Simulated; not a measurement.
# Tc of YbAs (Fm-3m) from its phonons

What Tc do the phonons of YbAs (Fm-3m) give, and how does it depend on μ*? The cell shown first is a relaxed one, from steps not shown here.

Program: an electronic-structure code. Level of theory: DFT PBEsol, scalar-relativistic, plane waves, PAW; PAW set soft_1, in the first sound run; inputs show where later runs differ. Results are calculated unless marked as measured.

## (1) The cell after earlier relaxation steps

The structure is cubic, space group Fm-3m (No. 225). Conventional cell: a = 5.687 Å, b = 5.687 Å, c = 5.687 Å, α = 90.00°, β = 90.00°, γ = 90.00°. Yb has 6 As at 2.84 Å nearest. Nearest to As lie 6 Yb at 2.84 Å. Farther neighbours are not listed.

## (2) Electron–phonon run: PBEsol at its own relaxed cell

The run that gives the couplings also evaluates McMillan's and Allen and Dynes's formulas and, where asked, the Eliashberg equations, over a range of μ*.

input.yaml reads:

```yaml
crystal:
  lattice:
    - [0.0, 2.8436320044, 2.8436320044]
    - [2.8436320044, 0.0, 2.8436320044]
    - [2.8436320044, 2.8436320044, 0.0]
  atoms:
    - { symbol: Yb, position: [0.0, 0.0, 0.0] }
    - { symbol: As, position: [0.5, 0.5, 0.5] }
kpoints:
  mp_grid: { grid: [12, 12, 12] }
hamiltonian:
  xc: pbesol
  pseudopotentials: { kind: paw, paw: { folder: soft_1 }, xc_functional: pbe }
scf:
  occupations: { method: methfessel_paxton, width: 0.2 }
output:
  eigenvalues: true
phonons:
  method: dfpt
  qmesh: [4, 4, 4]
  temperatures: { t_max: 1000, t_step: 50 }
  qpath:
    path:
      - [[0.0, 0.0, 0.0], [0.5, 0.0, 0.5], [0.625, 0.25, 0.625]]
      - [[0.375, 0.375, 0.75], [0.0, 0.0, 0.0], [0.5, 0.5, 0.5], [0.5, 0.25, 0.75], [0.5, 0.0, 0.5]]
    npoints: 6
  electrical_resistivity:
    mesh: [16, 16, 16]
    temperatures: [20.0, 50.0, 80.0, 100.0, 150.0, 200.0, 273.0, 300.0, 400.0, 500.0, 600.0, 800.0]
  superconductivity: { mesh: [16, 16, 16], eliashberg_equations: false }
```

The run is started by

```sh
> dft run input.yaml --threads 16 --pin off --max-ram 92160MiB --backend cuda --events-out ev --progress --plain --runs-dir out --max-vram 78GiB
```

Numbers of over 12 decimals in the logs are rounded to 6 here.

The log of the run:

```text
Engine: dft, aarch64-unknown-linux-gnu
Pseudopotentials: kind: paw
Pseudopotential: Yb, paw, valence charge 24, recommended cutoff 420 eV (normal), soft_1/Yb.paw
Pseudopotential: As, paw, valence charge 15, recommended cutoff 420 eV (normal), soft_1/As.paw
Functional definition: PBEsol
  exchange = pbesol_x
  correlation = pbesol_c
[...]
Crystal: 2 atoms, lattice volume = 45.989 Å³
Basis set: ecut = 420 eV, 893 PW (Γ), exchange–correlation on 54×54×54 points (8 copies of the dense FFT grid, shifted against one another)
Bands: 24, of which v1, the nominal top of the filled ones, is band 20 counted from 1 (19 counted from 0)
Symmetry: 48 space group operations
k-points: 72 of 1728
Non-local potential: Yb, projectors of the file, l = 0: 3, l = 1: 2, l = 2: 2, l = 3: 3
Non-local potential: As, projectors of the file, l = 0: 2, l = 1: 2, l = 2: 3, l = 3: 1
PAW form: soft (Blöchl's): semilocal exchange-correlation on the pseudo side does not see the compensation charge
PAW frozen core: Yb, regenerated for the run's functional, and the local potential with it (the file was generated under x = pbe(κ = 0.804, μ = 0.219515), c = pbe(β = 0.066725))
PAW frozen core: As, regenerated for the run's functional, and the local potential with it (the file was generated under x = pbe(κ = 0.804, μ = 0.219515), c = pbe(β = 0.066725))
PAW one-centre angular grid: Yb, 590 points (default); XC on 64 Gauss nodes
PAW one-centre angular grid: As, 590 points (default); XC on 64 Gauss nodes
Initial density: superposition of atomic densities (chi_scale 0.1, normalization cell)
Initial wavefunctions: pseudopotential atomic-orbital guess
[...]
Functional: x = pbesol(κ = 0.804, μ = 0.123457), c = pbesol(β = 0.046)
SCF iter   1: F=—  HF=-18492.737307 eV  |F-HF|=—  |Δ(HF+E_count)|=         —  Δρ=1.19e-1  dr2=5.94e0  ethr=3.10e-3  ⟨swp⟩=5.4  Hψ=8161  notcnv=0
preconditioner: auto → Kerker (q_TF=auto, 2.654 Å⁻¹)  [metal: Δε(μ)=0.025 eV  Ē_g=10.475 eV  σ=0.200 eV  W_gap=0.11  n_scr=14 (ndim 8)  ℏωp=28.5 eV  f_vac=0.000  D(μ)=18.71/eV (n_scr^D=530)]
SCF iter   2: F=—  HF=-18492.259529 eV  |F-HF|=—  |Δ(HF+E_count)|=   4.78e-1  S|Δr|=    0.00e0  Δρ=4.73e-2  dr2=1.11e0  ethr=3.10e-3  ⟨swp⟩=2.9  Hψ=3311  notcnv=0
[...]
SCF iter  15: F=-18492.135485 eV  HF=-18492.135485 eV  |F-HF|=3.64e-12  |Δ(HF+E_count)|=    0.00e0  S|Δr|=    0.00e0  Δρ=3.01e-8  dr2=4.29e-13  ethr=1.00e-12  ⟨swp⟩=6.6  Hψ=9376  notcnv=0
SCF 1 converged in 15 iterations: F = -18492.135485 eV  dr2 = 4.29e-13
  greatest PAW one-centre occupation: 0.999 electrons in one spin orbital (limit 2), on the As atom at site 1 (counted from 0), in its partial waves of l = 2
phonons: the bands overlap, so this run is a metal and interpolates without the dipole-dipole term. If the crystal is really an insulator or semiconductor, its LO-TO splitting is missing
[...]
NSCF: frozen V_eff on 72 k-points, pencils in batches of 32, up to order 96
[...]
NSCF: frozen V_eff on 72 k-points
[...]
DFPT response loops at q = (0, 0, 0) (fractional): preconditioner auto → Kerker (q_TF=auto, 2.654 Å⁻¹) (partly filled bands, converged f_vac=0.000); β = 1.00, the filter's whole step (`scf.mixing.beta` (0.50) is not read by the response loops under this deck's `scf.mixing.preconditioner`; to damp them name `kerker` or `kerker_dos`, under which they read `scf.mixing.beta`, and type it under 1.00, their step now; both keys bind the ground state too); Anderson in place of MSR1; while a model of the screening serves, it and β = 1 on shorter waves in the place of filter and β
[...]
NSCF: frozen V_eff on 72 k-points
[...]
DFPT response loops at q = (0, 0, 0.25) (fractional): mixed as the last ones told, above
[...]
DFPT response loops at q = (0, 0, -0.5) (fractional): mixed as the last ones told, above
[...]
DFPT response loops at q = (0, 0.25, 0.25) (fractional): mixed as the last ones told, above
[...]
DFPT response loops at q = (0, 0.25, -0.5) (fractional): mixed as the last ones told, above
[...]
DFPT response loops at q = (0, 0.25, -0.25) (fractional): mixed as the last ones told, above
[...]
DFPT response loops at q = (0, -0.5, -0.5) (fractional): mixed as the last ones told, above
[...]
SCF 2 converged in 15 iterations: F = -18492.135485 eV  dr2 = 4.22e-13
[...]
SCF converged after 15 iterations
[...]
mean free path at 50 K (of a tensor a third of its trace): 160 nm by what each carries, 132 by the Fermi surface alone
  Hall coefficient in a weak field at 50 K (a third of the trace): 2.756e-10 m³/C (as a tensor it moves by 10.0 % between the two finest meshes); by each state's relaxation time: 2.729e-10 m³/C; by a constant relaxation time: 2.204e-10 m³/C
  mean free path at 80 K (of a tensor a third of its trace): 53.5 nm by what each carries, 46.8 by the Fermi surface alone
  Hall coefficient in a weak field at 80 K (a third of the trace): 2.593e-10 m³/C (as a tensor it moves by 11.6 % between the two finest meshes); by each state's relaxation time: 2.536e-10 m³/C; by a constant relaxation time: 2.207e-10 m³/C
  mean free path at 100 K (of a tensor a third of its trace): 35.6 nm by what each carries, 31.9 by the Fermi surface alone
  Hall coefficient in a weak field at 100 K (a third of the trace): 2.515e-10 m³/C (as a tensor it moves by 12.3 % between the two finest meshes); by each state's relaxation time: 2.454e-10 m³/C; by a constant relaxation time: 2.210e-10 m³/C
  mean free path at 150 K (of a tensor a third of its trace): 19.7 nm by what each carries, 18.0 by the Fermi surface alone
  Hall coefficient in a weak field at 150 K (a third of the trace): 2.433e-10 m³/C (as a tensor it moves by 13.6 % between the two finest meshes); by each state's relaxation time: 2.368e-10 m³/C; by a constant relaxation time: 2.222e-10 m³/C
  mean free path at 200 K (of a tensor a third of its trace): 13.8 nm by what each carries, 12.7 by the Fermi surface alone
  Hall coefficient in a weak field at 200 K (a third of the trace): 2.415e-10 m³/C (as a tensor it moves by 14.6 % between the two finest meshes); by each state's relaxation time: 2.350e-10 m³/C; by a constant relaxation time: 2.241e-10 m³/C
  mean free path at 273 K (of a tensor a third of its trace): 9.80 nm by what each carries, 9.01 by the Fermi surface alone
  Hall coefficient in a weak field at 273 K (a third of the trace): 2.426e-10 m³/C (as a tensor it moves by 15.8 % between the two finest meshes); by each state's relaxation time: 2.360e-10 m³/C; by a constant relaxation time: 2.280e-10 m³/C
  mean free path at 300 K (of a tensor a third of its trace): 8.86 nm by what each carries, 8.13 by the Fermi surface alone
  Hall coefficient in a weak field at 300 K (a third of the trace): 2.436e-10 m³/C (as a tensor it moves by 16.2 % between the two finest meshes); by each state's relaxation time: 2.370e-10 m³/C; by a constant relaxation time: 2.299e-10 m³/C
  mean free path at 400 K (of a tensor a third of its trace): 6.59 nm by what each carries, 5.98 by the Fermi surface alone
  Hall coefficient in a weak field at 400 K (a third of the trace): 2.497e-10 m³/C (as a tensor it moves by 17.6 % between the two finest meshes); by each state's relaxation time: 2.432e-10 m³/C; by a constant relaxation time: 2.390e-10 m³/C
  mean free path at 500 K (of a tensor a third of its trace): 5.29 nm by what each carries, 4.71 by the Fermi surface alone
  Hall coefficient in a weak field at 500 K (a third of the trace): 2.598e-10 m³/C (as a tensor it moves by 18.7 % between the two finest meshes); by each state's relaxation time: 2.533e-10 m³/C; by a constant relaxation time: 2.516e-10 m³/C
  mean free path at 600 K (of a tensor a third of its trace): 4.46 nm by what each carries, 3.87 by the Fermi surface alone
  Hall coefficient in a weak field at 600 K (a third of the trace): 2.742e-10 m³/C (as a tensor it moves by 19.2 % between the two finest meshes); by each state's relaxation time: 2.677e-10 m³/C; by a constant relaxation time: 2.676e-10 m³/C
  mean free path at 800 K (of a tensor a third of its trace): 3.48 nm by what each carries, 2.81 by the Fermi surface alone
  Hall coefficient in a weak field at 800 K (a third of the trace): 3.169e-10 m³/C (as a tensor it moves by 18.6 % between the two finest meshes); by each state's relaxation time: 3.108e-10 m³/C; by a constant relaxation time: 3.073e-10 m³/C
  the resistivity times a path that all electrons share, by the Fermi surface of the deck's mesh alone (a third of the trace): 9.018e-16 Ω·m²
  not converged in the mesh (λ; λ_tr; the resistivity at 20 K by 12.35 %; the resistivity at 50 K by 8.15 %; the resistivity at 80 K by 7.08 %; the resistivity at 100 K by 6.73 %; the resistivity at 150 K by 6.41 %; the resistivity at 200 K by 6.46 %; the resistivity at 273 K by 6.79 %; the resistivity at 300 K by 6.95 %; the resistivity at 400 K by 7.54 %; the resistivity at 500 K by 8.09 %; the resistivity at 600 K [...]
  vibrations of 64 cells: unjudged by the run; compare a larger repeat
  the changes of the potential over all sites missed a rigid shift's by 0.00 % (the site terms' by 0.01 %)
--- Superconductivity: potentials and phonons of a 4×4×4 supercell ---
  pairing by harmonic phonons, in the closed forms alone; spin fluctuations are left out, and so is spin–orbit coupling
           mesh         λ    ħω_log (meV)  μ* declared at (meV)
       16×16×16    0.1610          13.112               15.688
          8×8×8    0.1220          12.757               15.329
          4×4×4    0.0907          13.323               15.276
  λ by the species' shares of the modes' patterns: Yb 0.0746, As 0.0864
  transition temperature on the deck's mesh (K), isotropic and anisotropic, restricted to the Fermi surface (FSR) and over the full bandwidth (FBW), and the last with the density of states resolved in a narrower window:
        μ*   McMillan   Allen–Dynes      iso. FSR      iso. FBW    aniso. FSR    aniso. FBW  narrow window
      0.08      0.000         0.000             -             -             -             -              -
      0.10      0.000         0.000             -             -             -             -              -
      0.12      0.000         0.000             -             -             -             -              -
      0.13      0.000         0.000             -             -             -             -              -
      0.14      0.000         0.000             -             -             -             -              -
      0.16          -             -             -             -             -             -              -
      0.20          -             -             -             -             -             -              -
  not judged without the Eliashberg equations: between neighbouring meshes, the two finest first, λ moves by 24.26 % and 25.65 %
  vibrations of 64 cells: unjudged by the run; compare a larger repeat
  the changes of the potential over all sites missed a rigid shift's by 0.00 % (the site terms' by 0.01 %)
```

Run time: 88 s. Hardware: 1 × NVIDIA GB200 with 16 threads of Arm Neoverse V2, shared host; peak memory 7.1 GiB.

Numbers from this step:

| Item | Value |
| --- | --- |
| volume per atom | 22.99 Å³/atom |
| metallic on mesh | yes |
| gap on the k-mesh | 0 eV |
| zero point energy | 0.04504 eV/cell |
| share of imaginary modes in the plain interpolation between solved wavevectors | 0 |
| highest frequency, solved or plainly interpolated | 178.0 cm⁻¹ |
| Debye temperature (second moment) | 239 K |
| resistivity at 300 K | 11.09 μΩ cm |
| coupling constant λ | 0.161 |
| density of states at the Fermi level | 1.616 states/eV a spin and cell |
| log mean phonon energy ħω_log | 13.11 meV |
| transport coupling constant λ_tr | 0.1863, 0.1863, 0.1863 (xx, yy, zz) |
| Drude plasma energy | 4.186, 4.186, 4.186 eV (xx, yy, zz) |
| resistivity times mean free path | 9.018, 9.018, 9.018 × 10⁻¹⁶ Ω m² (xx, yy, zz) |
| second-moment phonon energy ħω₂ | 15.69 meV |
| coupling λ by branch | 0.0317, 0.0248, 0.0202, 0.0389, 0.0265, 0.0189 (branches by rank of frequency) |

An empty cell: under 1 mK by a formula, or no transition down to the floor of the Eliashberg search. Transition temperatures:

```tsv
μ*	McMillan Tc (K)	Allen–Dynes Tc (K)
0.08	-	-
0.1	-	-
0.12	-	-
0.13	-	-
0.14	-	-
0.16	-	-
0.2	-	-
```

## (3) Resistivity: the database cell, unrelaxed

The base functional is run at the starting cell, unrelaxed, so that the lattice constant is the database's and not the functional's.

This step: DFT PBE, scalar-relativistic, plane waves, PAW; PAW set soft_1.

Changes to input.yaml since step 2:

```diff
@@ -2,5 +2,5 @@
   lattice:
-    - [0.0, 2.8436320044, 2.8436320044]
-    - [2.8436320044, 0.0, 2.8436320044]
-    - [2.8436320044, 2.8436320044, 0.0]
+    - [0.0, 2.849, 2.849]
+    - [2.849, 0.0, 2.849]
+    - [2.849, 2.849, 0.0]
   atoms:
@@ -11,4 +11,4 @@
 hamiltonian:
-  xc: pbesol
-  pseudopotentials: { kind: paw, paw: { folder: soft_1 }, xc_functional: pbe }
+  xc: pbe
+  pseudopotentials: { kind: paw, paw: { folder: soft_1 } }
 scf:
```

The log of the run:

```text
[...]
Crystal: 2 atoms, lattice volume = 46.250 Å³
Basis set: ecut = 420 eV, 893 PW (Γ), exchange–correlation on 54×54×54 points (8 copies of the dense FFT grid, shifted against one another)
Bands: 24, of which v1, the nominal top of the filled ones, is band 20 counted from 1 (19 counted from 0)
Symmetry: 48 space group operations
k-points: 72 of 1728
[...]
SCF iter   1: F=—  HF=-18654.262769 eV  |F-HF|=—  |Δ(HF+E_count)|=         —  Δρ=1.15e-1  dr2=5.69e0  ethr=3.10e-3  ⟨swp⟩=5.4  Hψ=8207  notcnv=0
[...]
SCF iter   2: F=—  HF=-18653.812168 eV  |F-HF|=—  |Δ(HF+E_count)|=   4.51e-1  S|Δr|=    0.00e0  Δρ=4.54e-2  dr2=1.07e0  ethr=3.10e-3  ⟨swp⟩=2.9  Hψ=3309  notcnv=0
[...]
SCF iter  15: F=-18653.701777 eV  HF=-18653.701777 eV  |F-HF|=3.64e-12  |Δ(HF+E_count)|=  4.37e-11  S|Δr|=    0.00e0  Δρ=8.57e-8  dr2=2.66e-12  ethr=1.00e-12  ⟨swp⟩=8.5  Hψ=11062  notcnv=0
SCF 1 converged in 15 iterations: F = -18653.701777 eV  dr2 = 2.66e-12
[...]
NSCF: frozen V_eff on 72 k-points, pencils in batches of 32, up to order 96
[...]
NSCF: frozen V_eff on 72 k-points
[...]
SCF iter   1: F=—  HF=-18654.262769 eV  |F-HF|=—  |Δ(HF+E_count)|=         —  Δρ=1.15e-1  dr2=5.69e0  ethr=3.10e-3  ⟨swp⟩=5.4  Hψ=8207  notcnv=0
[...]
SCF 2 converged in 15 iterations: F = -18653.701777 eV  dr2 = 2.67e-12
[...]
SCF converged after 15 iterations
[...]
vibrations of 64 cells: unjudged by the run; compare a larger repeat
[...]
--- Superconductivity: potentials and phonons of a 4×4×4 supercell ---
[...]
mesh         λ    ħω_log (meV)  μ* declared at (meV)
       16×16×16    0.1562          13.006               15.809
          8×8×8    0.1210          12.690               15.477
          4×4×4    0.0878          13.307               15.433
  λ by the species' shares of the modes' patterns: Yb 0.0735, As 0.0827
[...]
0.08      0.000         0.000             -             -             -             -              -
      0.10      0.000         0.000             -             -             -             -              -
      0.12      0.000         0.000             -             -             -             -              -
      0.13      0.000         0.000             -             -             -             -              -
      0.14      0.000         0.000             -             -             -             -              -
      0.16          -             -             -             -             -             -              -
      0.20          -             -             -             -             -             -              -
[...]
vibrations of 64 cells: unjudged by the run; compare a larger repeat
[...]
```

The job ended after 91 s (1 × NVIDIA GB200 with 16 threads; peak memory 7.2 GiB).

This step gave:

```
volume per atom                                   : 23.12 Å³/atom
zero point energy                                 : 0.04575 eV/cell
highest frequency, solved or plainly interpolated : 183.1 cm⁻¹
Debye temperature (second moment)                 : 243 K
resistivity at 300 K                              : 10.83 μΩ cm
coupling constant λ                               : 0.1562
density of states at the Fermi level              : 1.623 states/eV a spin and cell
log mean phonon energy ħω_log                     : 13.01 meV
transport coupling constant λ_tr                  : 0.1788, 0.1788, 0.1788 (xx, yy, zz)
Drude plasma energy                               : 4.165, 4.165, 4.165 eV (xx, yy, zz)
resistivity times mean free path                  : 9.051, 9.051, 9.051 × 10⁻¹⁶ Ω m² (xx, yy, zz)
second-moment phonon energy ħω₂                   : 15.81 meV
coupling λ by branch                              : 0.0323, 0.0246, 0.0198, 0.0366, 0.0251, 0.0178 (branches by rank of frequency)
```

An empty cell: under 1 mK by a formula, or no transition down to the floor of the Eliashberg search. Transition temperatures:

```tsv
μ*	McMillan Tc (K)	Allen–Dynes Tc (K)
0.08	-	-
0.1	-	-
0.12	-	-
0.13	-	-
0.14	-	-
0.16	-	-
0.2	-	-
```

Between step 2 and this run (PBE) the value for the log mean phonon energy ħω_log moves from 13.1 meV to 13.0 meV.

(Part 1 of 2 ends here.)

[Logs are printed without paths, hosts, clocks, repeated set-up lines and the standing remarks that a program may print on its own settings, such as how far it seeks lower states.]

[Hosts, paths, dates, database ids (printed as entryN), source tags and the programs' standing remarks are cut or masked in the printed files.]
